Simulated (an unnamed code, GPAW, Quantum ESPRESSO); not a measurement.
# Monolayer T-CdBr2: surface electronic structure, part 4 of 8

Wanted: the bands by layer, the work function or ionisation potential, and valence spectra of monolayer T-CdBr2.

unnamed code, Quantum ESPRESSO 7.5 and GPAW 26.7.0; DFT, PBEsol, plane-wave PAW, default files, scalar-relativistic (the session's first sound run).

So far, gap on the k-mesh (eV): step 3 (relaxation, PBEsol) 3.31; step 4 (bands by layer, PBEsol) 3.31; step 5 (with spin–orbit coupling, PBEsol spin-orbit) 3.16; step 6 (Quantum ESPRESSO: self-consistent run) 3.29.

## 8. Projected DOS and spectra

Level of this step: DFT, PBEsol, plane waves, ultrasoft GBRV pseudopotentials, scalar-relativistic (Quantum ESPRESSO).

projwfc.x splits the states by atom and shell, which the spectra need, since each shell has its own cross section.

File projwfc.in:

```
&projwfc
  prefix = 'pes'
  outdir = './tmp'
  filpdos = 'pes'
  ngauss = 0
  degauss = 0.00882
  DeltaE = 0.05
  Emin = -32.47
  Emax = 9.53
/
```

Command:

```console
OMP_NUM_THREADS=1 mpirun -n 8 projwfc.x -in projwfc.in > projwfc.out
```

What it wrote:

```text
[banner, memory and clock lines left out]
Program PROJWFC v.7.5 starts

          URL

     ./tmp/pes.save/

     IMPORTANT: XC functional enforced from input :
     Exchange-correlation= PBESOL
                           (   1   4  10   8   0   0   0)
     Any further DFT definition will be discarded
     Please, verify this is what you really want

     negative rho (up, down):  2.136E-02 0.000E+00

     Gaussian broadening (read from input): ngauss,degauss=   0    0.008820

     Calling projwave ....
     one sub-group per band group will be used

     linear algebra parallelized on   4 procs

  Problem Sizes
  natomwfc =           17
  nx       =            9
  nbnd     =           21
  nkstot   =            7
  npwx     =          939
  nkb      =           54

     Atomic states used for projection
     (read from pseudopotential files):

     state #   1: atom   1 (Br ), wfc  1 (l=0 m= 1)
     state #   2: atom   1 (Br ), wfc  2 (l=1 m= 1)
     state #   3: atom   1 (Br ), wfc  2 (l=1 m= 2)
     state #   4: atom   1 (Br ), wfc  2 (l=1 m= 3)
     state #   5: atom   2 (Cd ), wfc  1 (l=2 m= 1)
     state #   6: atom   2 (Cd ), wfc  1 (l=2 m= 2)
     state #   7: atom   2 (Cd ), wfc  1 (l=2 m= 3)
     state #   8: atom   2 (Cd ), wfc  1 (l=2 m= 4)
     state #   9: atom   2 (Cd ), wfc  1 (l=2 m= 5)
     state #  10: atom   2 (Cd ), wfc  2 (l=0 m= 1)
     state #  11: atom   2 (Cd ), wfc  3 (l=1 m= 1)
     state #  12: atom   2 (Cd ), wfc  3 (l=1 m= 2)
     state #  13: atom   2 (Cd ), wfc  3 (l=1 m= 3)
     state #  14: atom   3 (Br ), wfc  1 (l=0 m= 1)
     state #  15: atom   3 (Br ), wfc  2 (l=1 m= 1)
     state #  16: atom   3 (Br ), wfc  2 (l=1 m= 2)
     state #  17: atom   3 (Br ), wfc  2 (l=1 m= 3)

 k =   0.0000000000  0.0000000000  0.0000000000
==== e(   1) =   -17.32303 eV ====
     psi = 0.423*[#   1]+0.423*[#  14]+0.148*[#  10]+0.003*[#   2]+0.003*[#  15]

    |psi|^2 = 1.000
==== e(   2) =   -16.83859 eV ====
     psi = 0.416*[#   1]+0.416*[#  14]+0.167*[#  11]
    |psi|^2 = 1.000
==== e(   3) =   -10.48713 eV ====
     psi = 0.320*[#   8]+0.320*[#   9]+0.153*[#   6]+0.153*[#   7]+0.013*[#   3]
          +0.013*[#   4]+0.013*[#  16]+0.013*[#  17]
    |psi|^2 = 0.997
==== e(   4) =   -10.48713 eV ====
     psi = 0.320*[#   8]+0.320*[#   9]+0.153*[#   6]+0.153*[#   7]+0.013*[#   3]
          +0.013*[#   4]+0.013*[#  16]+0.013*[#  17]
    |psi|^2 = 0.997
==== e(   5) =   -10.32425 eV ====
     psi = 0.953*[#   5]+0.019*[#   2]+0.019*[#  15]+0.003*[#  10]+0.002*[#   1]
          +0.002*[#  14]
    |psi|^2 = 0.998
==== e(   6) =   -10.16242 eV ====
     psi = 0.336*[#   6]+0.336*[#   7]+0.162*[#   8]+0.162*[#   9]
    |psi|^2 = 0.998
==== e(   7) =   -10.16242 eV ====
     psi = 0.336*[#   6]+0.336*[#   7]+0.162*[#   8]+0.162*[#   9]
    |psi|^2 = 0.998
==== e(   8) =    -6.62745 eV ====
     psi = 0.332*[#   2]+0.332*[#  15]+0.226*[#  10]+0.043*[#   5]+0.033*[#   1]
          +0.033*[#  14]
    |psi|^2 = 0.999
==== e(   9) =    -4.30474 eV ====
     psi = 0.498*[#   2]+0.498*[#  15]
    |psi|^2 = 0.997
==== e(  10) =    -4.11590 eV ====
     psi = 0.238*[#   3]+0.238*[#   4]+0.238*[#  16]+0.238*[#  17]+0.024*[#  12]
          +0.024*[#  13]
    |psi|^2 = 0.998
==== e(  11) =    -4.11590 eV ====
     psi = 0.238*[#   3]+0.238*[#   4]+0.238*[#  16]+0.238*[#  17]+0.024*[#  12]
          +0.024*[#  13]
    |psi|^2 = 0.998
==== e(  12) =    -3.65767 eV ====
     psi = 0.236*[#   3]+0.236*[#   4]+0.236*[#  16]+0.236*[#  17]+0.017*[#   8]
          +0.017*[#   9]+0.010*[#   6]+0.010*[#   7]
    |psi|^2 = 0.998
==== e(  13) =    -3.65767 eV ====
     psi = 0.236*[#   3]+0.236*[#   4]+0.236*[#  16]+0.236*[#  17]+0.017*[#   8]
          +0.017*[#   9]+0.010*[#   6]+0.010*[#   7]
    |psi|^2 = 0.998
==== e(  14) =    -0.36520 eV ====
     psi = 0.593*[#  10]+0.137*[#   2]+0.137*[#  15]+0.040*[#   1]+0.040*[#  14]
          +0.002*[#   5]
    |psi|^2 = 0.948
==== e(  15) =     1.55880 eV ====
     psi = 0.778*[#  11]+0.078*[#   1]+0.078*[#  14]
    |psi|^2 = 0.934
==== e(  16) =     3.10387 eV ====
     psi = 0.006*[#  10]+0.001*[#   2]+0.001*[#  15]
    |psi|^2 = 0.010
[...]
psi = 0.009*[#  10]+0.001*[#   2]+0.001*[#  15]
[...]
psi = 0.415*[#  12]+0.415*[#  13]+0.011*[#   3]+0.011*[#   4]+0.011*[#  16]
          +0.011*[#  17]
[...]
psi = 0.415*[#  12]+0.415*[#  13]+0.011*[#   3]+0.011*[#   4]+0.011*[#  16]
          +0.011*[#  17]
[...]
psi = 0.009*[#  11]
[...]
k =   0.0000000000  0.1924500897  0.0000000000
[...]
psi = 0.414*[#   1]+0.414*[#  14]+0.099*[#  10]+0.034*[#  12]+0.034*[#  13]
          +0.002*[#   2]+0.002*[#  15]
[...]
psi = 0.428*[#   1]+0.428*[#  14]+0.135*[#  11]+0.003*[#   6]+0.003*[#   7]
          +0.002*[#   8]+0.002*[#   9]
[...]
psi = 0.261*[#   8]+0.261*[#   9]+0.213*[#   6]+0.213*[#   7]+0.013*[#   3]
          +0.013*[#   4]+0.013*[#  16]+0.013*[#  17]
[...]
psi = 0.356*[#   8]+0.356*[#   9]+0.104*[#   6]+0.104*[#   7]+0.014*[#   5]
          +0.011*[#   3]+0.011*[#   4]+0.011*[#  16]+0.011*[#  17]+0.005*[#   2]
          +0.005*[#  15]+0.004*[#  11]+0.002*[#   1]+0.002*[#  14]
[...]
+0.002*[#  10]+0.001*[#   1]+0.001*[#  14]+0.001*[#   8]+0.001*[#   9]

[...]
+0.001*[#   3]+0.001*[#   4]+0.001*[#  16]+0.001*[#  17]
[...]
psi = 0.274*[#   6]+0.274*[#   7]+0.224*[#   8]+0.224*[#   9]
[...]
+0.027*[#   3]+0.027*[#   4]+0.027*[#  16]+0.027*[#  17]+0.025*[#   5]
          +0.007*[#  12]+0.007*[#  13]
[...]
+0.080*[#  15]+0.027*[#  12]+0.027*[#  13]+0.021*[#  10]+0.017*[#  11]
          +0.008*[#   8]+0.008*[#   9]+0.006*[#   5]+0.001*[#   1]+0.001*[#  14]

[...]
+0.038*[#  13]+0.005*[#   8]+0.005*[#   9]
[...]
+0.115*[#  15]+0.043*[#  11]+0.005*[#   6]+0.005*[#   7]+0.005*[#   1]
          +0.005*[#   8]+0.005*[#   9]+0.005*[#  14]+0.001*[#  10]+0.001*[#   5]

[...]
+0.042*[#  17]+0.007*[#   8]+0.007*[#   9]+0.007*[#  11]+0.005*[#   6]
          +0.005*[#   7]+0.002*[#  10]+0.001*[#   1]
[...]
+0.013*[#   7]+0.010*[#   8]+0.010*[#   9]
[...]
+0.031*[#   4]+0.031*[#  14]+0.031*[#  16]+0.031*[#  17]+0.008*[#  12]
          +0.008*[#  13]
[...]
+0.011*[#   3]+0.011*[#   4]+0.011*[#  16]+0.011*[#  17]+0.007*[#  10]
[...]
+0.004*[#   9]+0.004*[#   2]+0.004*[#  15]+0.003*[#  10]
[...]
+0.001*[#  13]
[...]
psi = 0.369*[#   8]+0.369*[#   9]+0.129*[#   6]+0.129*[#   7]
[...]
+0.004*[#   1]+0.004*[#  14]+0.004*[#   6]+0.004*[#   7]
[...]
+0.060*[#  13]+0.003*[#   8]+0.003*[#   9]
[...]
+0.002*[#   5]
[...]
+0.019*[#   7]+0.005*[#   8]+0.005*[#   9]
[...]
+0.002*[#  12]+0.002*[#  13]
[...]
+0.044*[#   2]+0.044*[#  15]
[...]
+0.001*[#   1]+0.001*[#  14]+0.001*[#  12]+0.001*[#  13]
[...]
+0.004*[#   2]+0.004*[#  15]
[...]
+0.029*[#  17]
[...]
+0.006*[#  14]+0.002*[#  10]
[...]
k =   0.0000000000 -0.5773502692  0.0000000000
[...]
+0.007*[#   8]+0.007*[#   9]
[...]
+0.012*[#   4]+0.012*[#  16]+0.012*[#  17]
[...]
+0.005*[#  16]+0.005*[#  17]+0.001*[#   1]+0.001*[#  14]
[...]
+0.005*[#  14]+0.005*[#  10]+0.004*[#   8]+0.004*[#   9]
[...]
psi = 0.422*[#   8]+0.422*[#   9]+0.078*[#   6]+0.078*[#   7]
[...]
+0.012*[#   1]+0.012*[#  14]+0.008*[#   2]+0.008*[#  15]
[...]
+0.011*[#   9]+0.005*[#   1]+0.005*[#  14]+0.002*[#   5]
[...]
+0.008*[#  14]
[...]
+0.070*[#  13]
[...]
+0.007*[#  14]
[...]
+0.022*[#   7]+0.003*[#   8]+0.003*[#   9]
[...]
+0.014*[#   2]+0.014*[#  15]+0.004*[#   1]+0.004*[#  14]
[...]
+0.052*[#   2]+0.052*[#  15]
[...]
psi = 0.002*[#   2]+0.002*[#  10]+0.002*[#  15]
[...]
+0.024*[#  16]+0.024*[#  17]+0.008*[#   2]+0.008*[#  15]
[...]
+0.012*[#  16]+0.012*[#  17]+0.004*[#   2]+0.004*[#  15]
[...]
psi = 0.012*[#  10]
[...]
k =   0.1666666667  0.2886751346  0.0000000000
[...]
+0.004*[#  12]+0.004*[#  13]+0.004*[#   8]+0.004*[#   9]
[...]
+0.007*[#   2]+0.007*[#  15]
[...]
+0.001*[#   2]+0.001*[#  15]
[...]
+0.002*[#   3]+0.002*[#   4]+0.002*[#  16]+0.002*[#  17]
[...]
+0.014*[#  15]+0.003*[#   1]+0.003*[#  14]
[...]
+0.003*[#   1]+0.003*[#  14]+0.001*[#   8]+0.001*[#   9]
[...]
+0.003*[#  14]+0.003*[#   6]+0.003*[#   7]
[...]
+0.003*[#  11]+0.002*[#  12]+0.002*[#  13]
[...]
+0.053*[#   2]+0.053*[#  15]+0.012*[#   1]+0.012*[#  14]
[...]
+0.003*[#  16]+0.003*[#  17]
[...]
k =   0.1666666667  0.4811252243  0.0000000000
[...]
+0.004*[#  17]+0.002*[#  12]+0.002*[#  13]+0.002*[#  10]
[...]
+0.004*[#   4]+0.004*[#  16]+0.004*[#  17]+0.001*[#  10]
[...]
+0.001*[#   4]+0.001*[#  16]+0.001*[#  17]
[...]
+0.001*[#   4]+0.001*[#  16]+0.001*[#  17]
[...]
+0.001*[#   5]
[...]
+0.001*[#  10]
[...]
+0.002*[#   6]+0.002*[#   7]
[...]
+0.005*[#  14]+0.003*[#   6]+0.003*[#   7]
[...]
+0.013*[#   2]+0.013*[#  15]+0.003*[#   1]+0.003*[#  14]
[...]
+0.015*[#  17]
[...]
+0.003*[#  10]
[...]
+0.004*[#  15]
[...]
+0.001*[#  14]
[...]
+0.001*[#   4]+0.001*[#  16]+0.001*[#  17]
[...]
+0.013*[#  16]+0.013*[#  17]+0.004*[#   2]+0.004*[#  15]
[...]
psi = 0.010*[#  10]+0.003*[#  12]+0.003*[#  13]
[...]
k =   0.3333333333  0.5773502692  0.0000000000
[...]
+0.007*[#   7]+0.004*[#   8]+0.004*[#   9]
[...]
+0.007*[#   7]+0.004*[#   8]+0.004*[#   9]
[...]
+0.010*[#  17]+0.005*[#   8]+0.005*[#   9]+0.004*[#  12]+0.004*[#  13]
          +0.003*[#   1]+0.003*[#  14]+0.001*[#   2]+0.001*[#  15]
[...]
+0.010*[#  17]+0.005*[#   8]+0.005*[#   9]+0.004*[#  12]+0.004*[#  13]
          +0.003*[#   1]+0.003*[#  14]+0.001*[#   2]+0.001*[#  15]
[...]
+0.006*[#  14]+0.003*[#   6]+0.003*[#   7]
[...]
+0.006*[#  14]+0.003*[#   6]+0.003*[#   7]
[...]
+0.001*[#  10]
[...]
+0.005*[#   5]
[...]
+0.122*[#  17]+0.093*[#  12]+0.093*[#  13]+0.010*[#   1]+0.010*[#  14]
          +0.010*[#   6]+0.010*[#   7]+0.004*[#   8]+0.004*[#   9]
[...]
+0.122*[#  17]+0.093*[#  12]+0.093*[#  13]+0.010*[#   1]+0.010*[#  14]
          +0.010*[#   6]+0.010*[#   7]+0.004*[#   8]+0.004*[#   9]
[...]
+0.085*[#  17]+0.014*[#   6]+0.014*[#   7]+0.006*[#   8]+0.006*[#   9]

[...]
psi = 0.307*[#   2]+0.307*[#  15]+0.085*[#   3]+0.085*[#   4]+0.085*[#  16]
          +0.085*[#  17]+0.014*[#   6]+0.014*[#   7]+0.006*[#   8]+0.006*[#   9]

[...]
==== e(  14) =     0.85353 eV ====
     psi = 0.611*[#  10]+0.087*[#   3]+0.087*[#   4]+0.087*[#  16]+0.087*[#  17]

    |psi|^2 = 0.959
==== e(  15) =     3.97086 eV ====
     psi = 0.274*[#  12]+0.274*[#  13]+0.038*[#   2]+0.038*[#  15]+0.026*[#   3]
          +0.026*[#   4]+0.026*[#  16]+0.026*[#  17]+0.026*[#   1]+0.026*[#  14]

    |psi|^2 = 0.781
==== e(  16) =     3.97086 eV ====
     psi = 0.274*[#  12]+0.274*[#  13]+0.038*[#   2]+0.038*[#  15]+0.026*[#   3]
          +0.026*[#   4]+0.026*[#  16]+0.026*[#  17]+0.026*[#   1]+0.026*[#  14]

    |psi|^2 = 0.781
==== e(  17) =     5.32762 eV ====
     psi = 0.720*[#  11]+0.044*[#   3]+0.044*[#   4]+0.044*[#  16]+0.044*[#  17]

    |psi|^2 = 0.895
==== e(  18) =     5.59247 eV ====
     psi = 0.019*[#  10]
    |psi|^2 = 0.023
==== e(  19) =     6.01713 eV ====
     psi = 0.019*[#  12]+0.019*[#  13]+0.002*[#   3]+0.002*[#   4]+0.002*[#  16]
          +0.002*[#  17]+0.001*[#   1]+0.001*[#  14]
    |psi|^2 = 0.050
==== e(  20) =     6.01713 eV ====
     psi = 0.019*[#  12]+0.019*[#  13]+0.002*[#   3]+0.002*[#   4]+0.002*[#  16]
          +0.002*[#  17]+0.001*[#   1]+0.001*[#  14]
    |psi|^2 = 0.050
==== e(  21) =     6.36176 eV ====
     psi = 0.020*[#  11]+0.003*[#   3]+0.003*[#   4]+0.003*[#  16]+0.003*[#  17]

    |psi|^2 = 0.033

Lowdin Charges:

     Atom #   1: total charge =   7.0327, s =  1.8273,
     Atom #   1: total charge =   7.0327, p =  5.2054, pz=  1.7994, px=  1.7030, py=  1.7030,
     Atom #   1: total charge =   7.0327, d =  0.0000, dz2=  0.0000, dxz=  0.0000, dyz=  0.0000, dx2-y2=  0.0000, dxy=  0.0000,
     Atom #   2: total charge =  11.8837, s =  0.6954,
     Atom #   2: total charge =  11.8837, p =  1.2068, pz=  0.3973, px=  0.4048, py=  0.4048,
     Atom #   2: total charge =  11.8837, d =  9.9814, dz2=  1.9967, dxz=  1.9963, dyz=  1.9963, dx2-y2=  1.9961, dxy=  1.9961,
     Atom #   3: total charge =   7.0327, s =  1.8273,
     Atom #   3: total charge =   7.0327, p =  5.2054, pz=  1.7994, px=  1.7030, py=  1.7030,
     Atom #   3: total charge =   7.0327, d =  0.0000, dz2=  0.0000, dxz=  0.0000, dyz=  0.0000, dx2-y2=  0.0000, dxy=  0.0000,
     Spilling Parameter:   0.0020
```

Hardware: 8 MPI ranks of Arm Neoverse V2, shared host.

Numbers from this step:

```yaml
gap_from_the_dos_mesh: 3.292 eV
share_of_occupied_states_in_no_projected_shell: 0.0021 of the occupied states in the window
```

Maxima picked by a test of local sharpness, so broad peaks and shoulders can be missing; peaks within 0.45 eV of a curve's cut are left out. Valence peaks, by row:

| photon energy (eV) | binding energy (eV) | height (% of the maximum within 13 eV) | main shell | its share (%) |
| --- | --- | --- | --- | --- |
| 21.2 | 6.575 | 26.59 | Cd 4d | 81.83 |
| 21.2 | 3.375 | 26.4 | Br 4p | 98.59 |
| 21.2 | 2.325 | 28.02 | Br 4p | 98.1 |
| 21.2 | 1.725 | 42.93 | Br 4p | 98.72 |
| 21.2 | 1.275 | 61.87 | Br 4p | 99.17 |
| 21.2 | 0.3253 | 100 | Br 4p | 99.36 |
| 40.8 | 6.575 | 100 | Cd 4d | 99.68 |
| 40.8 | 1.275 | 4.572 | Br 4p | 81.16 |
| 40.8 | 0.2753 | 8.678 | Br 4p | 68.98 |
| 1254 | 13.23 | 13.66 | Br 4s | 93.94 |
| 1254 | 6.575 | 100 | Cd 4d | 98.62 |
| 1254 | 3.375 | 8.343 | Br 4p | 65.57 |
| 1254 | 2.325 | 7.133 | Br 4p | 80.99 |
| 1254 | 1.275 | 14.1 | Br 4p | 91.44 |
| 1254 | 0.3253 | 23.62 | Br 4p | 88.42 |
| 1487 | 13.23 | 15.76 | Br 4s | 94.54 |
| 1487 | 6.575 | 100 | Cd 4d | 98.47 |
| 1487 | 3.375 | 9.06 | Br 4p | 65.64 |
| 1487 | 2.325 | 7.706 | Br 4p | 81.49 |
| 1487 | 1.275 | 15.29 | Br 4p | 91.7 |
| 1487 | 0.3253 | 25.45 | Br 4p | 89.21 |
| 5950 | 13.23 | 84.88 | Br 4s | 97.94 |
| 5950 | 6.575 | 100 | Cd 4d | 95.19 |
| 5950 | 3.375 | 25.1 | Br 4p | 52.48 |
| 5950 | 2.375 | 17.45 | Br 4p | 79.52 |
| 5950 | 1.725 | 24.55 | Br 4p | 87.36 |
| 5950 | 1.275 | 34.09 | Br 4p | 91.09 |
| 5950 | 0.3253 | 53.45 | Br 4p | 94.08 |

Spectra as before, but with a recipe of its own (widths, and in some runs the light), which changes peak heights and what is resolved: Gaussian 0.1 eV, Lorentzian 0.2 eV plus 0.05 times the binding energy, linear light, analyser at 30°, emission 0° from the normal, Fermi edge at 77 K; some photon energies differ too.

[end of part 4 of 8]

[Logs are printed without paths, hosts, clocks, repeated set-up lines and the standing remarks that a program may print on its own settings, such as how far it seeks lower states.]

[Hosts, paths, dates, database ids (printed as entryN), source tags and the programs' standing remarks are cut or masked in the printed files.]

[Maps of the electrostatic potential energy from the unnamed code leave out the sawtooth potential of an applied field or a dipole correction, so their vacuum need not be flat; work functions include it.]
